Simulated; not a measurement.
## Whose spectrum is this?

Method: revPBE, independent particles, without spin-orbit coupling, line width 0.15 eV (Gaussian); metals get a typed carrier damping. The response is along the first axis of the cell.

| E (eV) | Im ε |
| --- | --- |
| 0.00 | 0.00 |
| 0.25 | 0.00 |
| 0.50 | 0.00 |
| 0.75 | 0.00 |
| 1.00 | 0.00 |
| 1.25 | 0.00 |
| 1.50 | 0.00 |
| 1.75 | 0.00 |
| 2.00 | 0.00 |
| 2.25 | 0.00 |
| 2.50 | 0.00 |
| 2.75 | 0.00 |
| 3.00 | 0.00 |
| 3.25 | 0.00 |
| 3.50 | 0.00 |
| 3.75 | 0.22 |
| 4.00 | 0.60 |
| 4.25 | 0.77 |
| 4.50 | 1.03 |
| 4.75 | 1.85 |
| 5.00 | 2.58 |
| 5.25 | 3.78 |
| 5.50 | 3.39 |
| 5.75 | 4.36 |
| 6.00 | 8.90 |
| 6.25 | 6.75 |
| 6.50 | 6.07 |
| 6.75 | 4.93 |
| 7.00 | 4.91 |
| 7.25 | 5.11 |
| 7.50 | 4.31 |
| 7.75 | 4.70 |
| 8.00 | 4.80 |
| 8.25 | 4.29 |
| 8.50 | 4.25 |
| 8.75 | 4.21 |
| 9.00 | 4.56 |
| 9.25 | 3.55 |
| 9.50 | 3.27 |
| 9.75 | 3.12 |
| 10.00 | 2.88 |
| 10.25 | 2.79 |
| 10.50 | 2.62 |
| 10.75 | 2.31 |
| 11.00 | 2.01 |
| 11.25 | 1.92 |
| 11.50 | 2.00 |
| 11.75 | 1.92 |
| 12.00 | 1.87 |

Task: To which candidate does it belong?
A. MgH2S2 (P-3m1)
B. PbSO (Pmn2_1)
C. Mg3CuN (Pm-3m)

Result: A. MgH2S2 (P-3m1): least direct gap 3.73 eV, ε∞ = 3.86 along the first axis, strongest peak along the first axis at 5.99 eV. The others: Mg3CuN (Pm-3m), a metal, with a Drude term, main peak of the conductivity above 1 eV at 5.18 eV; PbSO (Pmn2_1), least direct gap 0.39 eV, ε∞ = 12.90 along the first axis, strongest peak along the first axis at 1.78 eV.

Cells made by substitution are models, which may or may not match a known phase.

Wall times in the study that this comes from, which may hold more runs than are used here (cutoff 420 eV), on shared hosts:

| run | level | formula | atoms | k-mesh | dense mesh | hardware | wall time |
| --- | --- | --- | --- | --- | --- | --- | --- |
| cell relaxation | PBE | MgH2S2 | 5 | 7×7×4 | – | 2 threads of Arm Neoverse V1 | 12 s |
| SCF and bands | PBE | MgH2S2 | 5 | 7×7×4 | – | 2 threads of Arm Neoverse V2 | 2.2 s |
| SCF and optical response | revPBE | MgH2S2 | 5 | 7×7×4 | 9×9×4 | 2 threads of Arm Neoverse V2 | 40 s |
| cell relaxation | PBE | Mg3CuN | 5 | 6×6×6 | – | 2 threads of Arm Neoverse V2 | 8.6 s |
| SCF and bands | PBE | Mg3CuN | 5 | 5×5×5 | – | 2 threads of Arm Neoverse V2 | 2.4 s |
| SCF and optical response | revPBE | Mg3CuN | 5 | 7×7×7 | 8×8×8 | 2 threads of Arm Neoverse V2 | 60 s |
| cell relaxation | PBE | PbSO | 6 | 4×4×6 | – | 2 threads of Arm Neoverse V2 | 5.7 min |
| SCF and bands | PBE | PbSO | 6 | 3×5×6 | – | 2 threads of Arm Neoverse V2 | 20 s |
| SCF and optical response | revPBE | PbSO | 6 | 3×5×6 | 3×5×7 | 2 threads of Arm Neoverse V2 | 5.1 min |
